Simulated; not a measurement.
CaSe (Fm-3m): how ε∞ follows the gap

The empty bands of CaSe (Fm-3m) are shifted up rigidly by Δ, and ε∞ is computed for each shift.

Cell: a, b, c = 4.180, 4.180, 4.180 Å (primitive vectors), 2 atoms.

Method: PBEsol, independent particles, k-mesh 8×8×8 with interpolation inside its cells, Gaussian parameter 0.1 eV.

Launch of the response step: `dft run input.yaml --threads 4 --pin off --max-ram 8192MiB --backend cpu --events-out ev --progress --plain --runs-dir out`. The series took 28 s in all, on 4 threads of AMD EPYC 7B13 (Zen 3), on a shared host.

```tsv
Δ (eV)	ε∞
0.00	6.319
0.40	5.954
0.80	5.641
1.20	5.369
1.60	5.130
2.00	?
```

With one effective transition at E₀ and fixed dipole strength, ε∞ − 1 = A/(E₀ + Δ), so 1/(ε∞ − 1) is linear in Δ.

Working, on the rows shown:

| x = Δ (eV) | y = 1/(ε∞ − 1) |
| --- | --- |
| 0 | 0.188005 |
| 0.4 | 0.201857 |
| 0.8 | 0.215471 |
| 1.2 | 0.228885 |
| 1.6 | 0.242131 |

Means: x̄ = 0.8, ȳ = 0.21527. Σ(x − x̄)(y − ȳ) = 0.05411, Σ(x − x̄)² = 1.6. Slope = 0.05411 / 1.6 = 0.03382; intercept = ȳ − slope · x̄ = 0.18821. Turned back into ε∞, the line misses the rows shown by at most 0.0059.

Q: What does the fit predict for the withheld row, and how well does it do?

A: At x = 2 the line gives y = 0.25585, that is 4.908. The run gave 4.918, so the extrapolation is off by 0.0095, 0.7 % of the range in the table.

Refitted with all rows, the slope is 0.0336 and the intercept 0.18833. These give E₀ = intercept/slope = 5.6 eV, far above the least direct gap of 2.88 eV: most of the screening comes from transitions well over the edge. Over the first step ε∞ falls by 14 % per eV. The cell comes from an older database entry, whose edges can be off by a per cent or so. Excitons are left out and so are local fields; PBEsol gaps are as a rule too small. Spin-orbit coupling is left out.

[Logs are printed without paths, hosts, clocks, repeated set-up lines and the standing remarks that a program may print on its own settings, such as how far it seeks lower states.]
